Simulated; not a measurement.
## Moving the knobs of a GW run on PbO (Massicot)

Aim: change settings of a G0W0 run on PbO (Massicot) and see what moves.

Program: an electronic-structure code. Level of theory: G0W0 on r2SCAN, plane waves, PAW; PAW set soft_1. Results are calculated unless marked as measured.

## (1) Starting point

It takes space group Pbcm (No. 57, orthorhombic). Conventional cell: a = 5.893 Å, b = 5.490 Å, c = 4.753 Å, α = 90.00°, β = 90.00°, γ = 90.00°. Pb has 4 O at 2.22 to 2.48 Å nearest. O has 4 Pb at 2.22 to 2.48 Å nearest. Farther neighbours and most contacts between anions are not listed.

The cell and positions come from the Crystallography Open Database and are kept as given unless a step says otherwise. Spin-orbit coupling is left out unless a step names it.

## (2) The base run: 4×4×4 mesh, 162 empty bands, screening to 60 eV, PAW set soft_1 files

Now the one-shot GW correction: screening in the RPA, then the self-energy of the levels asked for. This step takes PAW set soft_1 files.

File input.yaml:

```yaml
crystal:
  lattice:
    - [5.8931, 0.0, 0.0]
    - [0.0, 5.4904, 0.0]
    - [0.0, 0.0, 4.7528]
  atoms:
    - { symbol: Pb, position: [0.2297, 0.9884, 0.25] }
    - { symbol: Pb, position: [0.7703, 0.0116, 0.75] }
    - { symbol: Pb, position: [0.2297, 0.5116, 0.75] }
    - { symbol: Pb, position: [0.7703, 0.4884, 0.25] }
    - { symbol: O, position: [0.8653, 0.0917, 0.25] }
    - { symbol: O, position: [0.1347, 0.9083, 0.75] }
    - { symbol: O, position: [0.8653, 0.4083, 0.75] }
    - { symbol: O, position: [0.1347, 0.5917, 0.25] }
kpoints:
  mp_grid: { grid: [4, 4, 4] }
hamiltonian:
  xc: r2scan
  pseudopotentials: { kind: paw, paw: { folder: soft_1 } }
scf:
  occupations: { method: fixed }
gw:
  n_empty_bands: 162
  ecut_chi: 60
  qp_bands: [v2, c2]
  qp_kpoints: band_edges
  screening: { model: contour_deformation }
```

Run with:

```sh
> dft run input.yaml --threads 2 --pin off --max-ram 92160MiB --backend cuda --events-out ev --progress --plain --runs-dir out --devices 1 --max-vram 13GiB
```

Numbers of over 12 decimals in the logs are rounded to 6 here.

Output:

```text
GPUs: using 1 of 1 available (devices: 1).
Engine: dft, x86_64-unknown-linux-gnu
Pseudopotentials: kind: paw
Pseudopotential: Pb, paw, valence charge 14, recommended cutoff 500 eV (meta_gga), soft_1/Pb.paw
Pseudopotential: O, paw, valence charge 6, recommended cutoff 500 eV (meta_gga), soft_1/O.paw
Functional definition: r2SCAN
  parameter k0 = 0.174
  parameter k1 = 0.065
  parameter a1 = 4.9479
  exchange = r2scan_x(k0 = k0, k1 = k1, a1 = a1)
  correlation = r2scan_c
device memory: the entry about to start is reckoned to put 3.1 GiB on a device that reports 58.5 GiB free (of which the cap on the GPU budget leaves the run 13.0 GiB)
GPU FFT provider: cuFFT
GPU libraries: cuBLAS 13.8.2, cuFFT 12.4.0, cuSOLVER 12.3.4
Crystal: 8 atoms, lattice volume = 153.779 Å³
Basis set: ecut = 500 eV, 3869 PW (Γ), exchange–correlation on 180×180×144 points (64 copies of the dense FFT grid, shifted against one another)
Bands: 48, of which v1, the nominal top of the filled ones, is band 40 counted from 1 (39 counted from 0)
Symmetry: 8 space group operations
Space group: Pbcm (ITA 57), of the structure as read, at distance tolerance 5.4e-5 Å
k-points: 27 of 64
Non-local potential: Pb, projectors of the file, l = 0: 2, l = 1: 2, l = 2: 2, l = 3: 1
Non-local potential: O, projectors of the file, l = 0: 2, l = 1: 2, l = 2: 1
PAW form: soft (Blöchl's): semilocal exchange-correlation on the pseudo side does not see the compensation charge
PAW frozen core: Pb, regenerated for the run's functional (the file was generated under x = pbe(κ = 0.804, μ = 0.219515), c = pbe(β = 0.066725))
PAW frozen core: O, regenerated for the run's functional (the file was generated under x = pbe(κ = 0.804, μ = 0.219515), c = pbe(β = 0.066725))
PAW one-centre angular grid: Pb, 590 points (default); XC on 160 Gauss nodes
PAW one-centre angular grid: O, 302 points (default); XC on 160 Gauss nodes
Initial density: superposition of atomic densities (chi_scale 0.1, normalization cell, long waves kept (reshape's long-wave potential 0.22 eV rms))
Initial wavefunctions: pseudopotential atomic-orbital guess
GPU buffer pool allocated for 72900 grid points (all kernels)
GPU transforms: local potential and band sums: pruned to the plane-wave sphere, on 45×45×36
Functional: x = r2scan, c = r2scan; τ floored in thin density (d = 2e-4 eV/Å³)
SCF iter   1: F=—  HF=-49965.755292 eV  |F-HF|=—  |Δ(HF+E_count)|=         —  Δρ=5.00e-2  dr2=4.33e0  dr2_τ=4.10e-1  ethr=3.10e-3  ⟨swp⟩=4.9  Hψ=4702  notcnv=0  defer=148
preconditioner: auto → Resta (q_TF=auto, 2.447 Å⁻¹)  ε∞=3.6  [insulator: Δε(μ)=3.061 eV  Ē_g=16.486 eV  n_scr=34 (ndim 8)  ℏωp=26.8 eV  f_vac=0.000  ε∞_Penn≈3.6]
[...]
E_aug_tail   = 0.000994  (compensation charges beyond the density's cutoff)
  E_vtau       = 69.400988  (kinetic-family band-sum trace: ∫τ·v_τ [+ j·A + Jᵃ·Aᵃ] dr)
  E_ewald      = -6235.538797
  E_core_change = 3.733443  (= ΣΔE_core)
  E_smearing   = -0.000000  (= −TS)
  E_closure    = -0.000000  (closes the sum)
  Σ components = -49965.439220   (vs F -49965.439220, Δ=0.00e0)
--- Band table (eV; the first three rows and the last of 27) ---
  k-point 0: bands = [... 36 lower, 6.8531, 6.8899, 7.7820, 8.1627, 11.9475, 12.5355, 13.1832, 14.0109, ... 4 higher]
  k-point 1: bands = [... 36 lower, 6.8995, 7.3706, 7.5480, 8.1473, 12.1105, 12.9518, 13.0039, 13.7033, ... 4 higher]
  k-point 2: bands = [... 36 lower, 7.3004, 7.3004, 7.8921, 7.8921, 12.7651, 12.7651, 13.5771, 13.5771, ... 4 higher]
  k-point 26: bands = [... 36 lower, 7.6182, 7.6182, 7.6182, 7.6182, 11.0732, 11.0732, 11.0732, 11.0732, ... 4 higher]
--- G₀W₀: contour deformation, 6 samples at zero and on the imaginary axis and 1 off it, 64 q-points, 162 empty bands' worth ---
  eigenvalues of the whole cell's RPA ε∞ on this k-mesh (on a slab, of 1 + 4πα/V) = 5.3431, 5.5490, 5.8426; static W/v taken at q = 0 is 0.178373
  bands read: the sum over 202 bands ends inside a degenerate multiplet in 3 slots, whose members it reads at an even weight; the widest, k=8: bands 201 to 204 (counted from 1) at 2/4 each
  gw.qp_kpoints: band_edges: 24 of 27 stored k-points solved, in 1 pass; an edge of the gap read off the rows below is read off those points alone
    valence top: of the k-points left out ik 24 came nearest to being solved in a further pass, in band 39 (counted from 1, as in the quasiparticle table): it holds the edge there only if its correction is more favourable than any solved in that band by at least 0.395 eV; those differ by 0.244 eV
    conduction bottom: of the k-points left out ik 17 came nearest to being solved in a further pass, in band 42 (counted from 1, as in the quasiparticle table): it holds the edge there only if its correction is more favourable than any solved in that band by at least 0.559 eV; those differ by 0.349 eV
    ik  band        ε_KS         Σx   Σc(E_QP)       V_xc       Z   E_QP_lin       E_QP  E_QP is
     0    39      7.7820   -22.7222     3.7250   -19.1086  0.7485     7.8932     7.8935  root
     0    40      8.1627   -22.8814     3.3350   -19.7383  0.7570     8.3541     8.3547  root
     0    41     11.9475    -9.8646    -3.0261   -13.5047  0.7983    12.5664    12.5614  root
     0    42     12.5355   -11.7350    -2.9885   -15.5252  0.7933    13.3461    13.3372  root
     1    39      7.5480   -25.7058     4.7466   -21.2622  0.7298     7.8493     7.8510  root
     1    40      8.1473   -22.7318     3.2884   -19.6070  0.7590     8.3106     8.3110  root
     1    41     12.1105    -9.3368    -3.1436   -13.0615  0.7999    12.6962    12.6916  root
     1    42     12.9518   -11.3657    -3.2022   -15.3823  0.7895    13.7769    13.7662  root
[...]
26    39      7.6182   -21.5523     3.3048   -18.3067  0.7578     7.6773     7.6774  root
    26    40      7.6182   -21.5523     3.3048   -18.3067  0.7578     7.6773     7.6774  root
    26    41     11.0732   -10.8838    -2.6947   -14.1894  0.8075    11.6880    11.6842  root
    26    42     11.0732   -10.8838    -2.6947   -14.1894  0.8075    11.6880    11.6842  root
[key lines of the parts left out:]
SCF converged after 8 iterations
Free energy (F): -49965.439220 eV
Fermi energy:    8.162667 eV
```

It took 54 s on 1 × NVIDIA H100 80GB HBM3 (shared by 6 runs) with 2 threads of AMD EPYC 7R13 (Zen 3), shared host; peak memory 1.8 GiB.

Reading the cycles: dr2 is the Hartree energy of the density residual (eV), the measure of convergence; HF is the Harris–Foulkes estimate of the energy, which meets the free energy F at convergence.

Numbers from this step:

```yaml
bands_summed: 202
rpa_eps_infinity_on_this_mesh_eigenvalues: 5.343, 5.549, 5.843
plane_waves_in_the_screening_matrix: 159
q_points_in_the_mesh: 64
g0w0_gap_on_the_mesh: 3.078 eV
k_of_the_valence_top: 0, 0, 0
k_of_the_conduction_bottom: -0.5, -0.5, 0.25
starting_gap_on_the_mesh: 2.805 eV
z_at_the_valence_top: 0.7570
z_at_the_conduction_bottom: 0.8151
least_direct_g0w0_gap_on_the_computed_points: 3.515 eV
```

The gap on the mesh goes from 2.80 eV to 3.08 eV, a correction of +0.27 eV. Between the two edge states, bare exchange in place of the xc potential would open the gap by 6.49 eV, and correlation takes back 6.22 eV.

## (3) Variant: guard bands

Changes to input.yaml since step 2:

```diff
@@ -15,3 +15,3 @@
 kpoints:
-  mp_grid: { grid: [4, 4, 4] }
+  mp_grid: { grid: [2, 2, 4] }
 hamiltonian:
@@ -22,4 +22,4 @@
 gw:
-  n_empty_bands: 162
-  ecut_chi: 60
+  n_empty_bands: 249
+  ecut_chi: 80
   qp_bands: [v2, c2]
@@ -27 +27,2 @@
   screening: { model: contour_deformation }
+  n_guard_bands: 0
```

Output:

```text
GPUs: using 1 of 1 available (devices: 1).
[...]
GPU FFT provider: cuFFT
GPU libraries: cuBLAS 13.8.2, cuFFT 12.4.0, cuSOLVER 12.3.4
Crystal: 8 atoms, lattice volume = 153.779 Å³
Basis set: ecut = 500 eV, 3869 PW (Γ), exchange–correlation on 180×180×144 points (64 copies of the dense FFT grid, shifted against one another)
Bands: 48, of which v1, the nominal top of the filled ones, is band 40 counted from 1 (39 counted from 0)
[... 1 set-up line as in the run before ...]
[...]
k-points: 12 of 16
[...]
GPU buffer pool allocated for 72900 grid points (all kernels)
[...]
SCF iter   1: F=—  HF=-49965.733089 eV  |F-HF|=—  |Δ(HF+E_count)|=         —  Δρ=5.00e-2  dr2=4.34e0  dr2_τ=4.11e-1  ethr=3.10e-3  ⟨swp⟩=5.0  Hψ=2068  notcnv=0  defer=58
[...]
SCF iter   8: F=-49965.413961 eV  HF=-49965.413961 eV  |F-HF|=5.06e-9  |Δ(HF+E_count)|=   1.31e-6  Δρ=5.87e-6  dr2=7.25e-8  dr2_τ=4.41e-9  ethr=1.25e-10  ⟨swp⟩=11.9  Hψ=2766  notcnv=0
SCF 1 converged in 8 iterations: F = -49965.413961 eV  dr2 = 7.25e-8
[...]
NSCF: frozen V_eff on 12 k-points
[...]
G₀W₀ screening: q 1/12
[... further progress lines ...]
SCF converged after 8 iterations
Free energy (F): -49965.413961 eV
[...]
Internal energy: -49965.413961 eV  (E = F + TS)
E sigma→0 (E₀):  -49965.413961 eV
Fermi energy:    8.164114 eV
[...]
--- Band table (eV; the first three rows and the last of 12) ---
  k-point 0: bands = [... 36 lower, 6.8540, 6.8903, 7.7830, 8.1641, 11.9476, 12.5381, 13.1825, 14.0105, ... 4 higher]
  k-point 1: bands = [... 36 lower, 6.9003, 7.3713, 7.5491, 8.1486, 12.1105, 12.9541, 13.0033, 13.7022, ... 4 higher]
  k-point 2: bands = [... 36 lower, 7.3016, 7.3016, 7.8934, 7.8934, 12.7650, 12.7650, 13.5766, 13.5766, ... 4 higher]
  k-point 11: bands = [... 36 lower, 7.6188, 7.6188, 7.6188, 7.6188, 11.0729, 11.0729, 11.0729, 11.0729, ... 4 higher]
[...]
0    39      7.7830   -22.7174     3.6155   -19.1060  0.7457     7.7871     7.7871  root
     0    40      8.1641   -22.9559     3.2836   -19.7400  0.7530     8.2318     8.2319  root
     0    41     11.9476    -9.7865    -3.2138   -13.5087  0.7948    12.4595    12.4560  root
     0    42     12.5381   -11.6934    -3.1523   -15.5299  0.7909    13.2285    13.2223  root
     1    39      7.5491   -25.6800     4.6219   -21.2597  0.7270     7.7500     7.7508  root
     1    40      8.1486   -22.7844     3.2181   -19.6078  0.7554     8.1901     8.1902  root
     1    41     12.1105    -9.2677    -3.3220   -13.0648  0.7966    12.5887    12.5856  root
     1    42     12.9541   -11.3472    -3.3450   -15.3862  0.7875    13.6557    13.6480  root
[...]
11    39      7.6188   -21.5997     3.2388   -18.3060  0.7544     7.5640     7.5640  root
    11    40      7.6188   -21.5997     3.2388   -18.3060  0.7544     7.5640     7.5640  root
    11    41     11.0729   -10.8014    -2.8846   -14.1900  0.8029    11.5797    11.5770  root
    11    42     11.0729   -10.8014    -2.8846   -14.1900  0.8029    11.5797    11.5770  root
```

It took 21 s on 1 × NVIDIA H100 80GB HBM3 (shared by 6 runs) with 2 threads; peak memory 1.6 GiB; 31 s of CPU time.

The G0W0 gap on the mesh is 3.097 eV.

Against the base:

```csv
setting,base,variant
mesh,4×4×4,2×2×4
empty bands,162,249
screening cutoff (eV),60,80
n guard bands,-,0
```

```csv
quantity,variant,base
starting gap on the mesh,2.803,2.805
G0W0 gap on the mesh,3.097,3.078
least direct G0W0 gap on the computed points,3.552,3.515
Z at the valence top,0.753,0.757
Z at the conduction bottom,0.811,0.815
```

## (4) What came out

```json
{"base": "3.08 eV, 54 s", "guard bands": "3.10 eV, 21 s"}
```

In words: Guard bands: the gap moves by +0.02 eV and the time by a factor of 0.40. The variant differs from the base in mesh, empty bands, screening cutoff and n guard bands together, so the change can't be laid to one of them. All runs here use a coarse mesh and modest cutoffs; they test settings and are not final values. Where an edge is built on 6p states of lead, bismuth or thallium, scalar-relativistic gaps usually stand too wide, by a few tenths to over one eV. The many-body steps are scalar-relativistic: spin-orbit coupling is not in them.

[Paths, hosts, dates, memory and timing lines, banners, echoed tables and standing remarks are left out of the program output.]

[Logs are printed without paths, hosts, clocks, repeated set-up lines and the standing remarks that a program may print on its own settings, such as how far it seeks lower states.]

[Runs of the session that timed out or met a known fault of the program may be left out.]

[Cells called generated may have been cut or substituted from an entry of the Crystallography Open Database or the Materials Project.]

[Hosts, paths, dates, database ids (printed as entryN), source tags and the programs' standing remarks are cut or masked in the printed files.]
